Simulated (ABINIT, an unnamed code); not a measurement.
# Quasiparticle gap of K2NaInF6 (Fm-3m) in ABINIT, part 2 of 3

Aim: the G0W0 gap of K2NaInF6 (Fm-3m) on PBEsol, step by step.

ABINIT 10.8.3; PBEsol and many-body steps on it, plane waves. Known limits of the many-body steps: not at the basis limit; no spin-orbit coupling; coarse k mesh.

So far. Step 2 (Ground state): The gap is direct, at Γ.

## 3. Bands along the symmetry lines

Level of this step: DFT, PBEsol, plane waves, norm-conserving pseudopotentials (ABINIT).

The cheap functional maps the bands first; the places of the edges decide which points the dearer methods must see.

run.abi reads:

```
acell 3*1.0 Angstrom
rprim 
  0.000000000000 4.365792000000 4.365792000000
  4.365792000000 0.000000000000 4.365792000000
  4.365792000000 4.365792000000 0.000000000000
ntypat 4
znucl 19 11 49 9
natom 10
typat 1 1 2 3 4 4 4 4 4 4
xred 
  0.750000000000 0.750000000000 0.750000000000
  0.250000000000 0.250000000000 0.250000000000
  0.500000000000 0.500000000000 0.500000000000
  0.000000000000 0.000000000000 0.000000000000
  0.759484000000 0.240516000000 0.240516000000
  0.240516000000 0.240516000000 0.759484000000
  0.240516000000 0.759484000000 0.759484000000
  0.240516000000 0.759484000000 0.240516000000
  0.759484000000 0.240516000000 0.759484000000
  0.759484000000 0.759484000000 0.240516000000
pp_dirpath "pseudos"
pseudos "K.upf, Na.upf, In.upf, F.upf"
ecut 38
iscf -2
irdden 1
kptopt 0
nkpt 26
kpt 
  0.00000000 0.00000000 0.00000000
  0.12500000 0.00000000 0.12500000
  0.25000000 0.00000000 0.25000000
  0.37500000 0.00000000 0.37500000
  0.50000000 0.00000000 0.50000000
  0.53125000 0.06250000 0.53125000
  0.56250000 0.12500000 0.56250000
  0.59375000 0.18750000 0.59375000
  0.62500000 0.25000000 0.62500000
  0.37500000 0.37500000 0.75000000
  0.28125000 0.28125000 0.56250000
  0.18750000 0.18750000 0.37500000
  0.09375000 0.09375000 0.18750000
  0.00000000 0.00000000 0.00000000
  0.12500000 0.12500000 0.12500000
  0.25000000 0.25000000 0.25000000
  0.37500000 0.37500000 0.37500000
  0.50000000 0.50000000 0.50000000
  0.50000000 0.43750000 0.56250000
  0.50000000 0.37500000 0.62500000
  0.50000000 0.31250000 0.68750000
  0.50000000 0.25000000 0.75000000
  0.50000000 0.18750000 0.68750000
  0.50000000 0.12500000 0.62500000
  0.50000000 0.06250000 0.56250000
  0.50000000 0.00000000 0.50000000
istwfk *1
nband 52
nbdbuf 2
tolwfr 1e-08
nstep 40
prtwf 0
prtvol 0
indata_prefix "in"
outdata_prefix "out"
tmpdata_prefix "tmp"
```

The run is started by

```console
$ OMP_NUM_THREADS=1 mpirun -n 8 abinit run.abi > log
```

Numbers of over 12 decimals in the logs are rounded to 6 here.

What it wrote:

```text
.Version 10.8.3 of ABINIT. v10.8.2 released Aug 2026.

 Symmetries : space group Fm -3 m (#225); Bravais cF (face-center cubic)
[... echo of the input left out ...]
== DATASET  1 ==================================================================
-   mpi_nproc: 8, omp_nthreads: 1 (-1 if OMP is not activated)

--- !DatasetInfo
iteration_state: {dtset: 1, }
dimensions: {natom: 10, nkpt: 26, mband: 52, nsppol: 1, nspinor: 1, nspden: 1, mpw: 12627, }
cutoff_energies: {ecut:  38.0, pawecutdg:  -1.0, }
electrons: {nelect:   9.00000000E+01, charge:   0.00000000E+00, occopt:   1.00000000E+00, tsmear:   1.00000000E-02, }

 Real(R)+Recip(G) space primitive vectors, cartesian coordinates (Bohr,Bohr^-1):
 R(1)=  0.0000000  8.2501512  8.2501512  G(1)= -0.0606049  0.0606049  0.0606049
 R(2)=  8.2501512  0.0000000  8.2501512  G(2)=  0.0606049 -0.0606049  0.0606049
 R(3)=  8.2501512  8.2501512  0.0000000  G(3)=  0.0606049  0.0606049 -0.0606049
 Unit cell volume ucvol=  1.1230930E+03 bohr^3
 Angles (23,13,12)=  6.00000000E+01  6.00000000E+01  6.00000000E+01 degrees

 getcut: wavevector=  0.0000  0.0000  0.0000  ngfft=  72  72  72
         ecut(hartree)=     38.000   => boxcut(ratio)=   2.22382

 getcut : COMMENT -
  Note that boxcut > 2.2 ; recall that boxcut=Gcut(box)/Gcut(sphere) = 2
  is sufficient for exact treatment of convolution.
  Such a large boxcut is a waste : you could raise ecut
  e.g. ecut=   46.980858 Hartrees makes boxcut=2

--- Pseudopotential description ------------------------------------------------
- K Generated using ONCVPSP code by D. R. Hamann
- 19.00000   9.00000  180301                  znucl, zion, pspdat
12 -116133 2 -1 2250                          pspcod,pspxc,lmax,lloc,mmax
     nproj     2     2     2
  pspatm : epsatm=    8.32504554
         --- l  ekb(1:nproj) -->
             0   10.921326    0.816676
             1    4.431000    0.560368
             2   -3.384038   -1.043186
 pspatm: atomic psp has been read  and splines computed

- Na Generated using ONCVPSP code by D. R. Hamann
- 11.00000   9.00000  180301                  znucl, zion, pspdat
12 -116133 1 -1 2016                          pspcod,pspxc,lmax,lloc,mmax
     nproj     2     2     0
  pspatm : epsatm=    9.32918808
         --- l  ekb(1:nproj) -->
[...]
pspatm: atomic psp has been read  and splines computed

- In Generated using ONCVPSP code by D. R. Hamann
- 49.00000  21.00000  180301                  znucl, zion, pspdat
12 -116133 2 -1 1940                          pspcod,pspxc,lmax,lloc,mmax
     nproj     2     2     2
  pspatm : epsatm=   33.81349078
         --- l  ekb(1:nproj) -->
[...]
pspatm: atomic psp has been read  and splines computed

- F Generated using ONCVPSP code by D. R. Hamann
-  9.00000   7.00000  180301                  znucl, zion, pspdat
12 -116133 2 -1 832                           pspcod,pspxc,lmax,lloc,mmax
[...]
Non-SCF case, kpt   26 (  0.50000  0.00000  0.50000), residuals and eigenvalues=
[...]
-4.9508E-02 -4.9508E-02 -4.6454E-02 -4.1384E-02 -4.1384E-02 -4.1287E-02
 -4.1287E-02 -3.2759E-02 -2.5873E-02  2.1875E-01  2.8660E-01  3.3967E-01
[...]
--- !ResultsGS
iteration_state: {dtset: 1, }
comment   : Summary of ground state results
lattice_vectors:
- [  0.0000000,   8.2501512,   8.2501512, ]
- [  8.2501512,   0.0000000,   8.2501512, ]
- [  8.2501512,   8.2501512,   0.0000000, ]
lattice_lengths: [  11.66748,   11.66748,   11.66748, ]
lattice_angles: [ 60.000,  60.000,  60.000, ] # degrees, (23, 13, 12)
lattice_volume:   1.1230930E+03
convergence: {deltae:  0.000E+00, res2:  0.000E+00, residm:  9.978E-09, diffor:  0.000E+00, }
etotal    :  -4.52751654E+02
entropy   :   0.00000000E+00
fermie    :  -2.54798510E-02
cartesian_stress_tensor: null
pressure_GPa: null
xred      :
- [  7.5000E-01,   7.5000E-01,   7.5000E-01,  K]
- [  2.5000E-01,   2.5000E-01,   2.5000E-01,  K]
- [  5.0000E-01,   5.0000E-01,   5.0000E-01, Na]
- [  0.0000E+00,   0.0000E+00,   0.0000E+00, In]
- [  7.5948E-01,   2.4052E-01,   2.4052E-01,  F]
- [  2.4052E-01,   2.4052E-01,   7.5948E-01,  F]
- [  2.4052E-01,   7.5948E-01,   7.5948E-01,  F]
- [  2.4052E-01,   7.5948E-01,   2.4052E-01,  F]
- [  7.5948E-01,   2.4052E-01,   7.5948E-01,  F]
- [  7.5948E-01,   7.5948E-01,   2.4052E-01,  F]
cartesian_forces: null
force_length_stats: {min: null, max: null, mean: null, }

 Integrated electronic density in atomic spheres:
 ------------------------------------------------
 Atom  Sphere_radius  Integrated_density
[...]
================================================================================

 ----iterations are completed or convergence reached----

 Mean square residual over all n,k,spin=   58.405E-10; max=  99.785E-10
 reduced coordinates (array xred) for   10 atoms
[...]
0.759484000000      0.240516000000      0.759484000000
       0.759484000000      0.759484000000      0.240516000000

 cartesian coordinates (angstrom) at end:
[...]
length scales=  1.889726125908  1.889726125908  1.889726125908 bohr
              =  1.000000000000  1.000000000000  1.000000000000 angstroms
 prteigrs : about to open file out_EIG
 Eigenvalues (hartree) for nkpt=  26  k points:
 kpt#   1, nband= 52, wtk=  1.00000, kpt=  0.0000  0.0000  0.0000 (reduced coord)
[...]
kpt#   2, nband= 52, wtk=  1.00000, kpt=  0.1250  0.0000  0.1250 (reduced coord)
[...]
kpt#   3, nband= 52, wtk=  1.00000, kpt=  0.2500  0.0000  0.2500 (reduced coord)
[...]
kpt#  25, nband= 52, wtk=  1.00000, kpt=  0.5000  0.0625  0.5625 (reduced coord)
[...]
0.33988    0.35525    0.35729    0.36174
 kpt#  26, nband= 52, wtk=  1.00000, kpt=  0.5000  0.0000  0.5000 (reduced coord)
[...]
-0.06002   -0.05472   -0.04961   -0.04961   -0.04951   -0.04951   -0.04645   -0.04138
  -0.04138   -0.04129   -0.04129   -0.03276   -0.02587    0.21875    0.28660    0.33967
   0.35101    0.35101    0.35221    0.35636

== END DATASET(S) ==============================================================
================================================================================

 -outvars: echo values of variables after computation  --------
            nband          52
             nkpt          26
          spgroup         225
 [... the other variables as echoed above ...]

 Calculation completed.
```

This step gave:

```yaml
gap: 5.132 eV
k_of_the_valence_top: 0, 0, 0
k_of_the_conduction_bottom: 0, 0, 0
least_direct_gap: 5.132 eV
```

The gap is 5.132 eV, as in the run before at this level.

The electronic bands at the labelled points (eV, zero at the top of the highest filled band):

```tsv
point	band 42	band 43	band 44	band 45	band 46	band 47	band 48	band 49
Γ	-0.19	0.00	0.00	0.00	5.13	9.37	9.37	9.37
halfway	-0.20	-0.18	-0.18	-0.01	5.83	8.74	9.75	9.75
X	-0.43	-0.43	-0.20	-0.01	6.65	8.49	9.94	10.24
halfway	-0.41	-0.38	-0.20	-0.03	6.66	8.56	9.62	10.10
U	-0.37	-0.29	-0.21	-0.07	6.66	8.76	9.10	10.17
jump to K	-0.37	-0.29	-0.21	-0.07	6.66	8.76	9.10	10.17
halfway	-0.27	-0.14	-0.08	-0.07	5.89	8.69	9.52	9.83
Γ	-0.19	0.00	0.00	0.00	5.13	9.37	9.37	9.37
halfway	-0.25	-0.06	-0.06	-0.06	5.67	8.71	9.69	9.69
L	-0.30	-0.15	-0.07	-0.07	6.38	8.19	10.06	10.06
halfway	-0.27	-0.25	-0.15	-0.10	6.53	8.49	9.36	10.01
W	-0.44	-0.19	-0.16	-0.16	6.69	9.03	9.03	9.54
halfway	-0.43	-0.32	-0.20	-0.05	6.67	8.63	9.62	9.68
X	-0.43	-0.43	-0.20	-0.01	6.65	8.49	9.94	10.24
```

## 4. Empty states on the mesh, 2×2×2 mesh, 473 bands

The sums over transitions need many empty states on a uniform mesh; this step solves for them.

run.abi reads:

```
acell 3*1.0 Angstrom
rprim 
  0.000000000000 4.365792000000 4.365792000000
  4.365792000000 0.000000000000 4.365792000000
  4.365792000000 4.365792000000 0.000000000000
ntypat 4
znucl 19 11 49 9
natom 10
typat 1 1 2 3 4 4 4 4 4 4
xred 
  0.750000000000 0.750000000000 0.750000000000
  0.250000000000 0.250000000000 0.250000000000
  0.500000000000 0.500000000000 0.500000000000
  0.000000000000 0.000000000000 0.000000000000
  0.759484000000 0.240516000000 0.240516000000
  0.240516000000 0.240516000000 0.759484000000
  0.240516000000 0.759484000000 0.759484000000
  0.240516000000 0.759484000000 0.240516000000
  0.759484000000 0.240516000000 0.759484000000
  0.759484000000 0.759484000000 0.240516000000
pp_dirpath "pseudos"
pseudos "K.upf, Na.upf, In.upf, F.upf"
ecut 38
ngkpt 2 2 2
nshiftk 1
shiftk 0 0 0
kptopt 1
chksymbreak 0
iscf -2
irdden 1
istwfk *1
nband 473
nbdbuf 42
tolwfr 1e-09
nstep 60
prtvol 0
indata_prefix "in"
outdata_prefix "out"
tmpdata_prefix "tmp"
```

The run is started by

```console
$ OMP_NUM_THREADS=2 mpirun -n 3 abinit run.abi > log
```

What it wrote:

```text
.Version 10.8.3 of ABINIT. v10.8.2 released Aug 2026.

 Symmetries : space group Fm -3 m (#225); Bravais cF (face-center cubic)
[... echo of the input left out ...]
== DATASET  1 ==================================================================
-   mpi_nproc: 3, omp_nthreads: 2 (-1 if OMP is not activated)

--- !DatasetInfo
iteration_state: {dtset: 1, }
dimensions: {natom: 10, nkpt: 3, mband: 473, nsppol: 1, nspinor: 1, nspden: 1, mpw: 12627, }
cutoff_energies: {ecut:  38.0, pawecutdg:  -1.0, }
electrons: {nelect:   9.00000000E+01, charge:   0.00000000E+00, occopt:   1.00000000E+00, tsmear:   1.00000000E-02, }

 Real(R)+Recip(G) space primitive vectors, cartesian coordinates (Bohr,Bohr^-1):
 R(1)=  0.0000000  8.2501512  8.2501512  G(1)= -0.0606049  0.0606049  0.0606049
 R(2)=  8.2501512  0.0000000  8.2501512  G(2)=  0.0606049 -0.0606049  0.0606049
 R(3)=  8.2501512  8.2501512  0.0000000  G(3)=  0.0606049  0.0606049 -0.0606049
 Unit cell volume ucvol=  1.1230930E+03 bohr^3
 Angles (23,13,12)=  6.00000000E+01  6.00000000E+01  6.00000000E+01 degrees

 getcut: wavevector=  0.0000  0.0000  0.0000  ngfft=  72  72  72
         ecut(hartree)=     38.000   => boxcut(ratio)=   2.22382

 getcut : COMMENT -
  Note that boxcut > 2.2 ; recall that boxcut=Gcut(box)/Gcut(sphere) = 2
  is sufficient for exact treatment of convolution.
  Such a large boxcut is a waste : you could raise ecut
  e.g. ecut=   46.980858 Hartrees makes boxcut=2

--- Pseudopotential description ------------------------------------------------
- K Generated using ONCVPSP code by D. R. Hamann
- 19.00000   9.00000  180301                  znucl, zion, pspdat
12 -116133 2 -1 2250                          pspcod,pspxc,lmax,lloc,mmax
     nproj     2     2     2
  pspatm : epsatm=    8.32504554
         --- l  ekb(1:nproj) -->
             0   10.921326    0.816676
             1    4.431000    0.560368
             2   -3.384038   -1.043186
 pspatm: atomic psp has been read  and splines computed

- Na Generated using ONCVPSP code by D. R. Hamann
- 11.00000   9.00000  180301                  znucl, zion, pspdat
12 -116133 1 -1 2016                          pspcod,pspxc,lmax,lloc,mmax
     nproj     2     2     0
  pspatm : epsatm=    9.32918808
         --- l  ekb(1:nproj) -->
[...]
pspatm: atomic psp has been read  and splines computed

- In Generated using ONCVPSP code by D. R. Hamann
- 49.00000  21.00000  180301                  znucl, zion, pspdat
12 -116133 2 -1 1940                          pspcod,pspxc,lmax,lloc,mmax
     nproj     2     2     2
  pspatm : epsatm=   33.81349078
         --- l  ekb(1:nproj) -->
[...]
pspatm: atomic psp has been read  and splines computed

- F Generated using ONCVPSP code by D. R. Hamann
-  9.00000   7.00000  180301                  znucl, zion, pspdat
12 -116133 2 -1 832                           pspcod,pspxc,lmax,lloc,mmax
[...]
-4.1119E+00 -2.5885E+00 -2.5885E+00 -2.5885E+00 -1.7284E+00 -9.8326E-01
 -9.8272E-01 -7.4258E-01 -7.3553E-01 -7.3553E-01 -7.3553E-01 -7.3139E-01
 -7.3139E-01 -6.9809E-01 -6.9809E-01 -6.9809E-01 -4.1154E-01 -4.1154E-01
[...]
3.7944E+00  3.7953E+00  3.7953E+00  3.8255E+00  3.8255E+00  3.8255E+00
  3.8306E+00  3.8306E+00  3.8307E+00  3.8320E+00  3.8320E+00  3.8537E+00
  3.8581E+00  3.8771E+00  3.8794E+00  3.8892E+00  3.8900E+00
 prteigrs : prtvol=0 or 1, do not print more k-points.

--- !ResultsGS
iteration_state: {dtset: 1, }
comment   : Summary of ground state results
lattice_vectors:
- [  0.0000000,   8.2501512,   8.2501512, ]
- [  8.2501512,   0.0000000,   8.2501512, ]
- [  8.2501512,   8.2501512,   0.0000000, ]
lattice_lengths: [  11.66748,   11.66748,   11.66748, ]
lattice_angles: [ 60.000,  60.000,  60.000, ] # degrees, (23, 13, 12)
lattice_volume:   1.1230930E+03
convergence: {deltae:  0.000E+00, res2:  0.000E+00, residm:  9.950E-10, diffor:  0.000E+00, }
etotal    :  -4.52751654E+02
entropy   :   0.00000000E+00
fermie    :  -2.54798510E-02
cartesian_stress_tensor: null
pressure_GPa: null
xred      :
- [  7.5000E-01,   7.5000E-01,   7.5000E-01,  K]
- [  2.5000E-01,   2.5000E-01,   2.5000E-01,  K]
- [  5.0000E-01,   5.0000E-01,   5.0000E-01, Na]
- [  0.0000E+00,   0.0000E+00,   0.0000E+00, In]
- [  7.5948E-01,   2.4052E-01,   2.4052E-01,  F]
- [  2.4052E-01,   2.4052E-01,   7.5948E-01,  F]
- [  2.4052E-01,   7.5948E-01,   7.5948E-01,  F]
- [  2.4052E-01,   7.5948E-01,   2.4052E-01,  F]
- [  7.5948E-01,   2.4052E-01,   7.5948E-01,  F]
- [  7.5948E-01,   7.5948E-01,   2.4052E-01,  F]
cartesian_forces: null
force_length_stats: {min: null, max: null, mean: null, }

 Integrated electronic density in atomic spheres:
 ------------------------------------------------
 Atom  Sphere_radius  Integrated_density
[...]
================================================================================

 ----iterations are completed or convergence reached----

 Mean square residual over all n,k,spin=   47.178E-11; max=  99.498E-11
 reduced coordinates (array xred) for   10 atoms
[...]
0.759484000000      0.240516000000      0.759484000000
       0.759484000000      0.759484000000      0.240516000000

 cartesian coordinates (angstrom) at end:
    1      6.548688     6.548688     6.548688
    2      2.182896     2.182896     2.182896
    3      4.365792     4.365792     4.365792
[...]
9      4.365792     6.631498     4.365792
   10      4.365792     4.365792     6.631498
 length scales=  1.889726125908  1.889726125908  1.889726125908 bohr
              =  1.000000000000  1.000000000000  1.000000000000 angstroms
 prteigrs : about to open file out_EIG
 Eigenvalues (hartree) for nkpt=   3  k points:
 kpt#   1, nband=473, wtk=  0.12500, kpt=  0.0000  0.0000  0.0000 (reduced coord)
[...]
3.79438    3.79533    3.79533    3.82546    3.82546    3.82550    3.83061    3.83062
   3.83071    3.83195    3.83201    3.85368    3.85812    3.87712    3.87945    3.88919
   3.89002
 prteigrs : prtvol=0 or 1, do not print more k-points.

== END DATASET(S) ==============================================================
================================================================================

 -outvars: echo values of variables after computation  --------
            nband         473
             nkpt           3
          spgroup         225
 [... the other variables as echoed above ...]

 Calculation completed.
```

Numbers from this step:

| Quantity | Value |
| --- | --- |
| gap | 5.132 eV |
| k of the valence top | 0, 0, 0 |
| k of the conduction bottom | 0, 0, 0 |
| least direct gap | 5.132 eV |
| k points computed | 3 |
| lowest point of the top converged band, above the valence top | 98.7248 eV |

On this mesh the gap is 5.132 eV.

## 5. Screening, 2×2×2 mesh, 431 bands, screening to 217.7 eV

The RPA dielectric matrix is built and inverted for each q.

This step: RPA screening on PBEsol, plane waves, norm-conserving pseudopotentials.

run.abi: that of step 4 with these lines changed.

```diff
@@ -28,10 +28,11 @@
 chksymbreak 0
-iscf -2
-irdden 1
 istwfk *1
-nband 473
-nbdbuf 42
-tolwfr 1e-09
-nstep 60
-prtvol 0
+occopt 1
+irdwfk 1
+optdriver 3
+nband 431
+ecuteps 8
+inclvkb 2
+awtr 1
+symchi 1
 indata_prefix "in"
```

The run is started by

```console
$ OMP_NUM_THREADS=1 mpirun -n 8 abinit run.abi > log
```

What it wrote:

```text
.Version 10.8.3 of ABINIT. v10.8.2 released Aug 2026.

 Symmetries : space group Fm -3 m (#225); Bravais cF (face-center cubic)
[... echo of the input left out ...]
== DATASET  1 ==================================================================
-   mpi_nproc: 8, omp_nthreads: 1 (-1 if OMP is not activated)

--- !DatasetInfo
iteration_state: {dtset: 1, }
dimensions: {natom: 10, nkpt: 3, mband: 431, nsppol: 1, nspinor: 1, nspden: 1, mpw: 12627, }
cutoff_energies: {ecut:  38.0, pawecutdg:  -1.0, }
electrons: {nelect:   9.00000000E+01, charge:   0.00000000E+00, occopt:   1.00000000E+00, tsmear:   1.00000000E-02, }

 SCREENING: Calculation of the susceptibility and dielectric matrices

 Based on a program developped by R.W. Godby, V. Olevano, G. Onida, and L. Reining.
 Incorporated in ABINIT by V. Olevano, G.-M. Rignanese, and M. Torrent.
.Using double precision arithmetic ; gwpc =  8

[... cell and pseudopotentials left out ...]
--------------------------------------------------------------------------------

 ==== K-mesh for the wavefunctions ====
 Number of points in the irreducible wedge :     3
[... list of points left out ...]
 Together with 48 symmetry operations and time-reversal symmetry
 yields     8 points in the full Brillouin Zone.

 ==== Q-mesh for the screening function ====
 Number of points in the irreducible wedge :     3
[... list of points left out ...]
 Together with 48 symmetry operations and time-reversal symmetry
 yields     8 points in the full Brillouin Zone.

 setmesh: FFT mesh size selected  =    48x   48x   48
          total number of points  =       110592

 vcoul_init : cutoff-mode = AUXILIARY_FUNCTION
 q-points for optical limit:   1
     1)      0.000010    0.000020    0.000030

- screening: taking advantage of time-reversal symmetry
- Maximum band index for partially occupied states nbvw = 45
- Remaining bands to be divided among processors   nbcw = 386
- Number of bands treated by each node ~48

 Number of electrons calculated from density =   90.0000; Expected =   90.0000
 average of density, n =  0.080136
 r_s =    1.4389
 omega_plasma =   27.3067 [eV]

 calculating chi0 at frequencies [eV] :
  1    0.000000E+00    0.000000E+00
  2    0.000000E+00    2.730669E+01

--------------------------------------------------------------------------------
  q-point number  1        q = ( 0.000000, 0.000000, 0.000000) [r.l.u.]
--------------------------------------------------------------------------------
[... chi0 elements left out ...]
 For q-point:  0.000010 0.000020 0.000030
  dielectric constant =   1.9870
  dielectric constant without local fields =   2.1939

  Average fulfillment of the sum rule on Im[epsilon] for q-point    1 :     65.73  [%]
[... wings left out ...]
  q-point number  2        q = ( 0.500000, 0.000000, 0.000000) [r.l.u.]
--------------------------------------------------------------------------------
[... chi0 elements left out ...]
  Average fulfillment of the sum rule on Im[epsilon] for q-point    2 :     69.20  [%]

 [... 1 further q-points ...]
```

This step gave:

- ε∞ with local fields, on this mesh, along the program's q direction: 1.987
- the same without local fields: 2.194
- plasma frequency: 27.31 eV
- plane waves in the screening matrix: 1243

Local fields lower ε∞ by 9 %. On a Γ-centred mesh this coarse the value itself is usually too large, while a short band sum pulls it down.

[end of part 2 of 3]

[Paths, hosts, dates, memory and timing lines, banners, echoed tables and standing remarks are left out of the program output.]

[Logs are printed without paths, hosts, clocks, repeated set-up lines and the standing remarks that a program may print on its own settings, such as how far it seeks lower states.]

[Runs of the session that timed out or met a known fault of the program may be left out.]

[Hosts, paths, dates, database ids (printed as entryN), source tags and the programs' standing remarks are cut or masked in the printed files.]

[G0W0 gaps are taken among the corrected bands and points alone; a level outside them can change the order at an edge.]

[Where the unnamed code stands beside ABINIT at settings called matched, ABINIT's density can come from a denser mesh and the files from another edition; pairs whose starting gaps differed by over 0.03 eV were left out, so agreement reads better than it is.]
